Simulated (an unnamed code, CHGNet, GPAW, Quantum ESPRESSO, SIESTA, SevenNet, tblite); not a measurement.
# GPAW on void in P4S5 (90 atoms): settings against a plane-wave reference

Wanted: GPAW inputs and outputs for void in P4S5 (90 atoms), checked against a plane-wave reference.

Program: GPAW 26.7.0. Level of theory: the method is named at each step. Results are calculated unless marked as measured.

### 1. The structure

The cell holds 90 atoms: 40 P and 50 S. Its edges and angles: a = 19.167 Å, b = 10.966 Å, c = 13.226 Å, α = 90.0°, β = 115.6°, γ = 90.0°. It derives from P4S5 (P2_1/m (measured, COD)), repeated 3×1×2. P2_1/m (COD entry) P4S5 (cell 6.389, 10.97, 6.613, 90, 115.7, 90), 3 x 1 x 2 conventional cells, the 8 P, 10 S nearest the centre removed; not relaxed, displaced by a Gaussian of 0.02 Å. Then every atom was moved at random, 0.02 Å r.m.s. a Cartesian component. Nearest the centre at fractional (0.533, 0.525, 0.521): P50 at 4.50 Å, P51 at 4.58 Å, S53 at 4.81 Å, S43 at 4.87 Å, S54 at 4.93 Å, S10 at 4.98 Å, P81 at 5.01 Å, S57 at 5.08 Å.

The yardstick, on the same geometry:

| Quantity | Value |
| --- | --- |
| method | Kohn-Sham DFT, PBE, PAW, plane waves (unnamed code); cutoff 420 eV, Γ point, fermi-dirac smearing of 0.05 eV; PAW set soft_2 |
| r.m.s. force component | 0.6127 eV/Å |
| longest force | 2.968 eV/Å |
| pressure | 1.102 GPa |
| SCF cycles | 19 |
| time | 34 s on 4 threads of Intel Xeon 6975P-C (Granite Rapids), shared host |
| CPU time | 2.1 min |

### 2. PBE, LCAO dzp, h 0.2 Å

Method: Kohn-Sham DFT, PBE, PAW, atomic orbitals (dzp).

run.py

```python
import numpy as np
from ase.io import read
from gpaw import GPAW, FermiDirac

atoms = read("structure.xyz")
atoms.calc = GPAW(
    mode="lcao",
    basis="dzp",
    h=0.2,
    xc="PBE",
    kpts={"size": (1, 1, 1), "gamma": True},
    occupations=FermiDirac(0.05),
    maxiter=200,
    symmetry={"point_group": False},
    txt="gpaw.txt",
)
energy = atoms.get_potential_energy(force_consistent=True)
forces = atoms.get_forces()
print(f"energy {energy:.6f} eV")
print("forces (eV/A)")
for i, (a, f) in enumerate(zip(atoms, forces)):
    print(f"{i:4d} {a.symbol:2s} {f[0]:10.5f} {f[1]:10.5f} {f[2]:10.5f}")
print(f"Fermi level {atoms.calc.get_fermi_level():.4f} eV")
for k in range(len(atoms.calc.get_ibz_k_points())):
    for s in range(atoms.calc.get_number_of_spins()):
        e = atoms.calc.get_eigenvalues(kpt=k, spin=s)
        n = np.searchsorted(e, atoms.calc.get_fermi_level())
        print(f"k {k} spin {s} levels about the Fermi level:", np.round(e[max(n - 6, 0):n], 4).tolist(), "|", np.round(e[n:n + 6], 4).tolist())
```

structure.xyz

```xyz
90
Lattice="19.16700 0.00000 0.00000 0.00000 10.96600 0.00000 -5.72517 0.00000 11.92265" Properties=species:S:1:pos:R:3 pbc="T T T"
P 0.24854 1.61134 5.09729
P 3.31928 7.11233 0.83435
P 3.25048 9.38426 0.86308
P 0.24017 3.89260 5.12710
P 3.30686 2.71979 4.63898
P 0.10214 8.26277 1.35596
P 0.86187 2.72549 2.01147
P 2.66467 8.20882 3.96702
S -0.05529 1.16591 3.09440
S 3.59022 6.63147 2.92928
S 3.58926 9.86874 2.88099
S 0.01689 4.30021 3.04707
S 2.26202 1.15439 5.44937
S 1.29412 6.62281 0.49741
S 1.23612 9.79472 0.48609
S 2.29891 4.31479 5.45318
S 2.86129 2.77758 2.56766
S 0.55818 8.17000 3.40189
P -2.64914 1.61650 11.09379
P 0.43510 7.08524 6.79436
P 0.41512 9.33415 6.82119
P -2.64402 3.85828 11.11584
P 0.41209 2.69303 10.51447
P -2.69596 8.22395 7.28319
P -1.99790 2.79754 7.99807
P -0.17077 8.24972 9.90415
S -2.94824 1.16218 9.05990
S 0.71340 6.59386 8.81048
S 0.68105 9.80733 8.84911
S -2.89732 4.34506 9.07361
S -0.56517 1.15187 11.43597
S -1.65481 6.63268 6.43859
S -1.61054 9.80821 6.45576
S -0.59737 4.31797 11.45993
S 0.09263 2.74435 8.49703
S -2.22069 8.21156 9.47708
P 9.73737 7.10915 0.80597
P 9.68779 9.34610 0.90922
P 6.53952 8.21671 1.37683
P 7.23537 2.78175 2.04283
S 6.36441 1.14682 3.02835
S 9.98706 9.72333 2.89565
S 8.65659 1.15593 5.48275
S 7.70710 6.63191 0.46331
S 7.63353 9.80064 0.47881
S 9.28732 2.76815 2.52236
P 3.79780 1.58261 11.09951
P 3.75331 3.92221 11.13468
P 6.86601 2.74413 10.56514
P 4.38400 2.75916 7.98996
P 6.20876 8.19698 9.94969
S 3.49301 1.15198 8.99206
S 7.10183 9.78090 8.83588
S 3.46476 4.36326 9.08124
S 5.77490 1.15582 11.41200
S 5.81679 4.37072 11.43215
[... 30 atom lines left out ...]
S 11.15329 9.81128 6.42035
S 12.20414 4.30185 11.48974
S 12.83405 2.75433 8.42288
S 10.54139 8.27571 9.43451
```

Run with:

```console
OMP_NUM_THREADS=1 python run.py > output.txt
```

Output:

```text
energy -390.559902 eV
forces (eV/A)
   0 P    -0.86722   -0.26541    0.83098
   1 P     0.17752   -0.45574    0.15361
   2 P     0.83854    0.41575   -0.33628
   3 P    -0.32919    0.30363    0.01391
   4 P     1.82977    0.09780   -0.52591
   5 P    -0.07998   -0.81350   -0.29081
   6 P    -0.10312   -0.27027   -0.77716
   7 P     0.03129    0.43497    0.10001
   8 S    -0.56625   -0.84892   -0.61485
   9 S     0.35217   -0.26507   -0.14518
  10 S    -0.06998   -0.20366    0.57964
  11 S    -0.98932    1.25626    0.19609
  12 S     0.19628   -1.24808    0.85745
  13 S    -0.54733   -0.08850   -0.32740
  14 S    -0.48304    0.89912   -0.51369
  15 S    -0.23620    1.17984    0.93483
  16 S     1.26333   -0.19165   -0.81773
  17 S    -0.03975    0.15165    0.96354
  18 P    -0.24509   -0.84399    0.44428
  19 P     0.00800   -0.65770   -0.39439
  20 P     0.53575    0.63104   -0.61770
  21 P    -0.24451    0.73477    0.49756
  22 P     1.79374    0.78328    1.10120
  23 P    -0.87526   -0.03852    0.94930
[...]
82 S    -0.47155   -0.63823   -0.18209
  83 S    -0.07475   -0.84651   -1.24651
  84 S     0.88161    1.00990    0.65344
  85 S    -0.48730   -1.56953    0.48215
  86 S     0.12034   -0.50528    0.35935
  87 S    -0.59572    0.61834   -0.17126
  88 S     0.35419    0.12327    0.32665
  89 S     1.19484   -0.12103    0.06153
Fermi level 2.1971 eV
k 0 spin 0 levels about the Fermi level: [1.8345, 1.8973, 1.9839, 2.0006, 2.1341, 2.1933] | [2.2296, 2.2497, 2.3044, 2.3686, 2.617, 3.0233]
```

gpaw.txt:

```text
Input parameters:
  mode=LCAO(),
  basis={'default': 'dzp'},
  h=0.2,
  kpts=MonkhorstPack(size=(1, 1, 1), gamma=True),
  maxiter=200,
  occupations=Occupations(name='fermi-dirac', width=0.05, fixmagmom=False),
  symmetry=Symmetry(point_group=False),
  xc=XC(name='PBE')
Unit cell  # Å
| periodic |         x |         y |         z |   lengths |     angles |
|----------|-----------|-----------|-----------|-----------|------------|
|      yes | 19.167000 |  0.000000 |  0.000000 | 19.167000 |  90.000000 |
|      yes |  0.000000 | 10.966000 |  0.000000 | 10.966000 | 115.649981 |
|      yes | -5.725170 |  0.000000 | 11.922650 | 13.226003 |  90.000000 |
Number of symmetries: 1
Symmetry operations  # r_c * U_cc + t_c -> r_c
|   | kind |            matrix            |
|---|------|------------------------------|
| 0 |  E   |  1, 0, 0,  0, 1, 0,  0, 0, 1 |
BZ-sampling:
  Number of BZ points: 1
  Number of IBZ points: 1
  Monkhorst-Pack size: [1, 1, 1]
  Monkhorst-Pack shift: [0, 0, 0]
[... lines left out ...]
  Fermi-Dirac:
[... lines left out ...]
    Stencil: 8*3+1=25 point O(h^6) finite-difference Laplacian
xc functional:
  name: PBE with 2 nearest neighbor stencil
interpolation: tri-quintic # 5. degree polynomial
convergence criteria:
- Maximum [total energy] change in last 3 cyles: 0.0005 eV / valence electron
- Maximum integral of absolute [dens]ity change: 0.0001 electrons / valence electron
- Maximum integral of absolute [eigenst]ate change: 4e-08 eV^2 / valence electron
maximum number of iterations: 200
SCF iterations
|iter     |      energy | eigst |  dens |
|---------|-------------|-------|-------|
|iter:   1| -398.690726 |      c|       |
|iter:   2| -395.066273 |      c| -1.01 |
|iter:   3| -398.463324 |      c| -1.06 |
|iter:   4| -398.349739 |      c| -1.16 |
[...]
|iter:  12| -390.555276c|      c| -2.10 |
|iter:  13| -390.666752c|      c| -2.24 |
|iter:  14| -390.777310c|      c| -2.10 |
|iter:  15| -390.450469 |      c| -2.02 |
|iter:  16| -390.433337 |      c| -2.53 |
[...]
|iter:  24| -390.404498c|      c| -3.90 |
|iter:  25| -390.404677c|      c| -3.94 |
|iter:  26| -390.404460c|      c| -4.14c|
Converged in 26 steps
Energy contributions relative to reference atoms: (reference = -914997.541225)
Energy contributions:
  Kinetic:         613.410979
  Coulomb:        -576.004737
  Zero:              1.072322
  External:          0.000000
  Xc:             -428.727582
  Entropy:          -0.310884
  Spinorbit:         0.000000
  ----------------------------
  Free energy:    -390.559902
  Extrapolated:   -390.404460
dipole moment: (-5.284112, -3.171610, 4.746246)  # |e|*Ang
Fermi level: 2.197
Eigenvalues  # (at kpt = [0.000, 0.000, 0.000])
| band index |      eig [eV] | occ [0-2] |
|------------|---------------|-----------|
|          0 |       -14.175 |     2.000 |
|        ... |               |           |
|        242 |         1.641 |     2.000 |
|        243 |         1.820 |     1.999 |
[...]
|        257 |         3.418 |     0.000 |
|        ... |               |           |
|        303 |         5.915 |     0.000 |
Gap: 0.036 eV
Transition (v -> c):
  (s=0, k=0, n=249, [0.00, 0.00, 0.00]) -> (s=0, k=0, n=250, [0.00, 0.00, 0.00])
No difference between direct/indirect transitions
```

Banners, paths, timers and routine set-up lines are dropped from the logs unmarked, and long logs keep their key lines alone; longer cuts are marked.

Numbers from this run, and their distance from the reference:

- r.m.s. force component: 0.6825 eV/Å
- r.m.s. difference of force components: 248.3 meV/Å
- longest difference of force vectors: 506.5 meV/Å
- force difference over r.m.s. force: 40.52 %
- slope of forces against the reference's: 1.038
- correlation of force components: 0.9321

This run lies far from the reference in forces at the same functional.

Length of the force difference by element (eV/Å):

```csv
element,atoms,mean,most
P,40,0.43,0.51
S,50,0.43,0.50
```

Local excerpt of 14 atoms (numbers count through the whole input) about the centre named in the set-up; x, y, z are measured from there.

```csv
atom,x,y,z,distance (Å),bonds,Fx,Fy,Fz (eV/Å)
P50,-2.84,-2.99,1.78,4.50,2,0.41,0.25,0.70
P51,-1.02,2.44,3.74,4.58,2,-0.86,1.81,-1.55
S53,-0.12,4.03,2.62,4.81,1,-0.91,-1.72,0.94
S43,1.43,-4.60,-0.73,4.87,0,0.21,0.02,-0.74
S54,-3.76,-1.39,2.87,4.93,2,0.17,-0.01,-0.67
S10,-3.64,0.88,-3.28,4.98,2,0.35,-0.27,-0.15
P81,3.58,-2.98,1.83,5.01,2,-0.80,1.01,0.00
S57,-3.10,2.47,3.18,5.08,1,1.85,-0.13,0.92
P40,0.01,-2.97,-4.17,5.12,2,0.99,-1.57,1.07
S46,2.06,-2.99,-3.69,5.18,1,-1.47,0.01,0.12
S16,-4.93,-1.44,-0.76,5.19,2,-0.24,1.18,0.93
P5,-3.92,-3.03,-1.57,5.20,3,1.83,0.10,-0.53
S90,3.32,2.52,3.22,5.27,1,1.19,-0.12,0.06
P49,-0.36,-3.01,4.35,5.30,2,-0.25,0.35,-0.73
```

Atoms are counted from 1 here, from 0 in the log.

Forces lie 41 % from the reference's.

### 3. revPBE, LCAO dzp, h 0.2 Å

Method: Kohn-Sham DFT, revPBE, PAW, atomic orbitals (dzp).

run.py: that of step 2 with these lines changed.

```diff
@@ -9,3 +9,3 @@
     h=0.2,
-    xc="PBE",
+    xc="revPBE",
     kpts={"size": (1, 1, 1), "gamma": True},
```

structure.xyz is that of step 2.

Output:

```text
energy -367.148103 eV
forces (eV/A)
   0 P    -0.87209   -0.26197    0.83673
   1 P     0.18138   -0.45357    0.15752
   2 P     0.84564    0.40971   -0.33756
   3 P    -0.32865    0.30110    0.01129
   4 P     1.87968    0.11258   -0.52761
   5 P    -0.06004   -0.82289   -0.29450
   6 P    -0.09266   -0.27388   -0.77196
   7 P     0.06554    0.44547    0.14316
   8 S    -0.57409   -0.87301   -0.62321
   9 S     0.41843   -0.30839   -0.11141
  10 S    -0.04561   -0.19627    0.61884
  11 S    -1.00461    1.28389    0.19827
[...]
85 S    -0.49787   -1.59771    0.48558
  86 S     0.09143   -0.54383    0.35067
  87 S    -0.60440    0.63967   -0.18175
  88 S     0.35223    0.12814    0.33190
  89 S     1.15948   -0.16754    0.02600
Fermi level 2.2734 eV
k 0 spin 0 levels about the Fermi level: [1.9081, 1.9746, 2.0609, 2.0775, 2.2096, 2.2691] | [2.3065, 2.3266, 2.3804, 2.4435, 2.7004, 3.1029]
```

gpaw.txt:

```text
Input parameters:
  mode=LCAO(),
  basis={'default': 'dzp'},
  h=0.2,
  kpts=MonkhorstPack(size=(1, 1, 1), gamma=True),
  maxiter=200,
  occupations=Occupations(name='fermi-dirac', width=0.05, fixmagmom=False),
  symmetry=Symmetry(point_group=False),
  xc=XC(name='revPBE')
[... lines left out ...]
  Fermi-Dirac:
[... lines left out ...]
convergence criteria:
- Maximum [total energy] change in last 3 cyles: 0.0005 eV / valence electron
[... lines left out ...]
Converged in 24 steps
[... lines left out ...]
  Free energy:    -367.148103
[... lines left out ...]
Fermi level: 2.273
[... lines left out ...]
|          0 |       -14.101 |     2.000 |
|        ... |               |           |
|        242 |         1.710 |     2.000 |
|        243 |         1.900 |     1.999 |
[...]
|        257 |         3.507 |     0.000 |
|        ... |               |           |
|        303 |         6.024 |     0.000 |
Gap: 0.037 eV
Transition (v -> c):
  (s=0, k=0, n=249, [0.00, 0.00, 0.00]) -> (s=0, k=0, n=250, [0.00, 0.00, 0.00])
No difference between direct/indirect transitions
```

Compared with the plane-wave run:

```
r.m.s. force component                  : 0.6912 eV/Å
r.m.s. difference of force components   : 257.2 meV/Å
longest difference of force vectors     : 560.2 meV/Å
force difference over r.m.s. force      : 41.98 %
slope of forces against the reference's : 1.048
correlation of force components         : 0.9292
```

Against the first run (41 %), the force difference from the reference is 42 %; the model has changed, so this is no error of the program alone.

### 4. PBE, LCAO szp(dzp), h 0.2 Å

Method: Kohn-Sham DFT, PBE, PAW, atomic orbitals (szp(dzp)).

run.py: that of step 3 with these lines changed.

```diff
@@ -7,5 +7,5 @@
     mode="lcao",
-    basis="dzp",
+    basis="szp(dzp)",
     h=0.2,
-    xc="revPBE",
+    xc="PBE",
     kpts={"size": (1, 1, 1), "gamma": True},
```

structure.xyz is that of step 3.

Output:

```text
energy -359.085926 eV
forces (eV/A)
   0 P    -1.45191   -0.49943    1.39357
   1 P     0.70165   -0.74283   -0.39324
   2 P     1.41550    0.68885   -0.88795
   3 P    -0.88483    0.59896    0.55710
   4 P     2.55865    0.06580   -0.54225
   5 P    -0.91221   -0.91795   -0.45287
   6 P    -0.11119   -0.35212   -1.70886
   7 P    -0.07407    0.51707    0.80109
   8 S    -1.11862   -1.59021   -0.96679
   9 S     0.81766   -0.96475    0.13455
  10 S     0.39006    0.48516    0.94977
  11 S    -1.48386    2.02196   -0.07115
  12 S     0.45835   -2.09030    1.39041
  13 S    -0.85177   -0.72524   -0.75208
  14 S    -0.78559    1.66255   -1.06311
  15 S     0.00710    1.99026    1.44130
  16 S     1.96429   -0.15277   -1.42012
  17 S    -0.62216    0.10601    1.63240
  18 P    -0.76560   -1.17974    1.01198
  19 P     0.45968   -0.99947   -1.00870
  20 P     1.04873    0.95745   -1.25705
  21 P    -0.76107    1.03974    1.11047
  22 P     2.54613    0.88068    1.24925
  23 P    -1.67595   -0.02542    1.10358
[...]
82 S    -1.04487   -1.44796   -0.56602
  83 S     0.49844   -1.65225   -0.87133
  84 S     1.44215    1.75245    1.06455
  85 S    -0.26672   -2.32368    1.00125
  86 S    -0.75865   -0.34240    0.23434
  87 S    -0.27973    1.40142    0.37189
  88 S     1.11088    0.14665   -0.21881
  89 S     0.47667   -0.01902   -0.09352
Fermi level 2.2007 eV
k 0 spin 0 levels about the Fermi level: [1.8494, 1.8737, 1.9834, 2.0127, 2.1427, 2.1938] | [2.2366, 2.2478, 2.3111, 2.366, 2.6443, 2.9713]
```

gpaw.txt:

```text
Input parameters:
  mode=LCAO(),
  basis={'default': 'szp(dzp)'},
  h=0.2,
  kpts=MonkhorstPack(size=(1, 1, 1), gamma=True),
  maxiter=200,
  occupations=Occupations(name='fermi-dirac', width=0.05, fixmagmom=False),
  symmetry=Symmetry(point_group=False),
  xc=XC(name='PBE')
Unit cell  # Å
| periodic |         x |         y |         z |   lengths |     angles |
[... lines left out ...]
  Fermi-Dirac:
[... lines left out ...]
convergence criteria:
- Maximum [total energy] change in last 3 cyles: 0.0005 eV / valence electron
[... lines left out ...]
Converged in 24 steps
[... lines left out ...]
  Free energy:    -359.085926
  Extrapolated:   -358.928894
dipole moment: (-5.503662, -3.130294, 4.835933)  # |e|*Ang
Fermi level: 2.201
Eigenvalues  # (at kpt = [0.000, 0.000, 0.000])
| band index |      eig [eV] | occ [0-2] |
|------------|---------------|-----------|
|          0 |       -14.331 |     2.000 |
|        ... |               |           |
|        242 |         1.656 |     2.000 |
|        243 |         1.756 |     2.000 |
[...]
|        257 |         3.430 |     0.000 |
|        ... |               |           |
|        303 |         6.043 |     0.000 |
Gap: 0.043 eV
Transition (v -> c):
  (s=0, k=0, n=249, [0.00, 0.00, 0.00]) -> (s=0, k=0, n=250, [0.00, 0.00, 0.00])
No difference between direct/indirect transitions
```

Compared with the plane-wave run:

| Quantity | Value |
| --- | --- |
| r.m.s. force component | 1.017 eV/Å |
| r.m.s. difference of force components | 777.1 meV/Å |
| longest difference of force vectors | 1636 meV/Å |
| force difference over r.m.s. force | 126.8 % |
| slope of forces against the reference's | 1.073 |
| correlation of force components | 0.6464 |

This is a coarse setting, run to see what it loses.

Against the first run (41 %), the force difference from the reference is 127 %, with 810 basis functions against 1170: the smaller basis costs accuracy.

[end of part 1 of 2]

[Also dropped from logs without a mark: logging warnings of Python, and SIESTA's first energy breakdown and zero terms.]

[Logs are printed without paths, hosts, clocks, repeated set-up lines and the standing remarks that a program may print on its own settings, such as how far it seeks lower states.]

[Hosts, paths, dates, database ids (printed as entryN), source tags and the programs' standing remarks are cut or masked in the printed files.]

[This study's Quantum ESPRESSO runs used version 7.5.]
